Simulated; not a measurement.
## Ti (P6_3/mmc, 2 atoms in the cell): optical mode 1 E2g against strain, fitted and tested on a withheld row

System: Ti (P6_3/mmc, 2 atoms in the cell), 2 Ti in the cell. From the study “Ti (P6_3/mmc, 2 atoms in the cell) under uniaxial strain along c”.

Method: DFT LDA, scalar-relativistic, plane waves, PAW; PAW set soft_1. Settings shared by all rows: cutoff 420 eV. These are harmonic frequencies at zero temperature: anharmonic shifts, linewidths and thermal expansion are left out. The PAW files were made for PBE; the program adapts parts of them to the functional of the run, but their partial waves stay those of PBE, an approximation that was not tested in this session. Only the zone centre was solved, so an instability at another wavevector cannot show here.

Optical modes are counted from below at rest and tracked from member to member by their patterns, and modes that stay within 0.3 cm⁻¹ of each other stand once; labels, where given, are those at rest; the edges not held and the atoms are relaxed in each cell; all runs use 18×18×12 k points and Methfessel-Paxton smearing of 0.2 eV.

Results; the value marked ? is withheld:

| strain (%) | optical mode 1 E2g (cm⁻¹) |
| --- | --- |
| -4 | 117.17 |
| -3 | 116.70 |
| -2 | 116.00 |
| -1 | 115.13 |
| 0 | 114.11 |
| 1 | 112.86 |
| 2 | ? |
| 3 | 109.32 |
| 4 | 107.39 |

Q: What optical mode 1 E2g should the row at strain = 2 % hold? Fit a suitable law to the other rows.

**Law.** A mode that keeps its pattern shifts smoothly with strain, linearly at first; a cubic holds the slope and its change. In symbols, ω = c0 + c1 x + c2 x² + c3 x³, x in %, with optical mode 1 E2g in cm⁻¹.

**Fit.** Least squares on 8 rows gives c0 = 114.089, c1 = -1.1896, c2 = -0.11478 and c3 = -0.0023869.

| strain (%) | computed | fit | computed − fit |
| --- | --- | --- | --- |
| -4 | 117.17 | 117.164 | 0.006 |
| -3 | 116.70 | 116.689 | 0.011 |
| -2 | 116.00 | 116.028 | -0.028 |
| -1 | 115.13 | 115.166 | -0.036 |
| 0 | 114.11 | 114.089 | 0.021 |
| 1 | 112.86 | 112.782 | 0.078 |
| 3 | 109.32 | 109.423 | -0.103 |
| 4 | 107.39 | 107.341 | 0.049 |

At zero strain the mode shifts by -1.19 cm⁻¹, or -1.04 %, for each percent of strain.

**Prediction.** At strain = 2 % the law predicts 111.232 cm⁻¹. The computed value is 111.22 cm⁻¹, 0.012 below the prediction (under 0.1 % of it). The row lies between fitted rows, so this is an interpolation. The miss is smaller than the rms residual of the fit, 0.052.

Measured cost of this study's runs, whether or not they are used above (LDA, Ti, 2 atoms, cutoff 420 eV), all on 4 threads of Intel Xeon at 2.50GHz (Skylake/Cascade Lake), shared host:

| run | k-mesh | runs | wall time |
| --- | --- | --- | --- |
| cell relaxation | 9×9×4 | 1 | 6.7 s |
| cell relaxation | 18×18×10 | 1 | 19 s |
| cell relaxation | 18×18×12 | 9 | 18 to 50 s each |
| DFPT phonons | 18×18×12 | 9 | 52 to 79 s each |

[Hosts, paths, dates, database ids (printed as entryN), source tags and the programs' standing remarks are cut or masked in the printed files.]
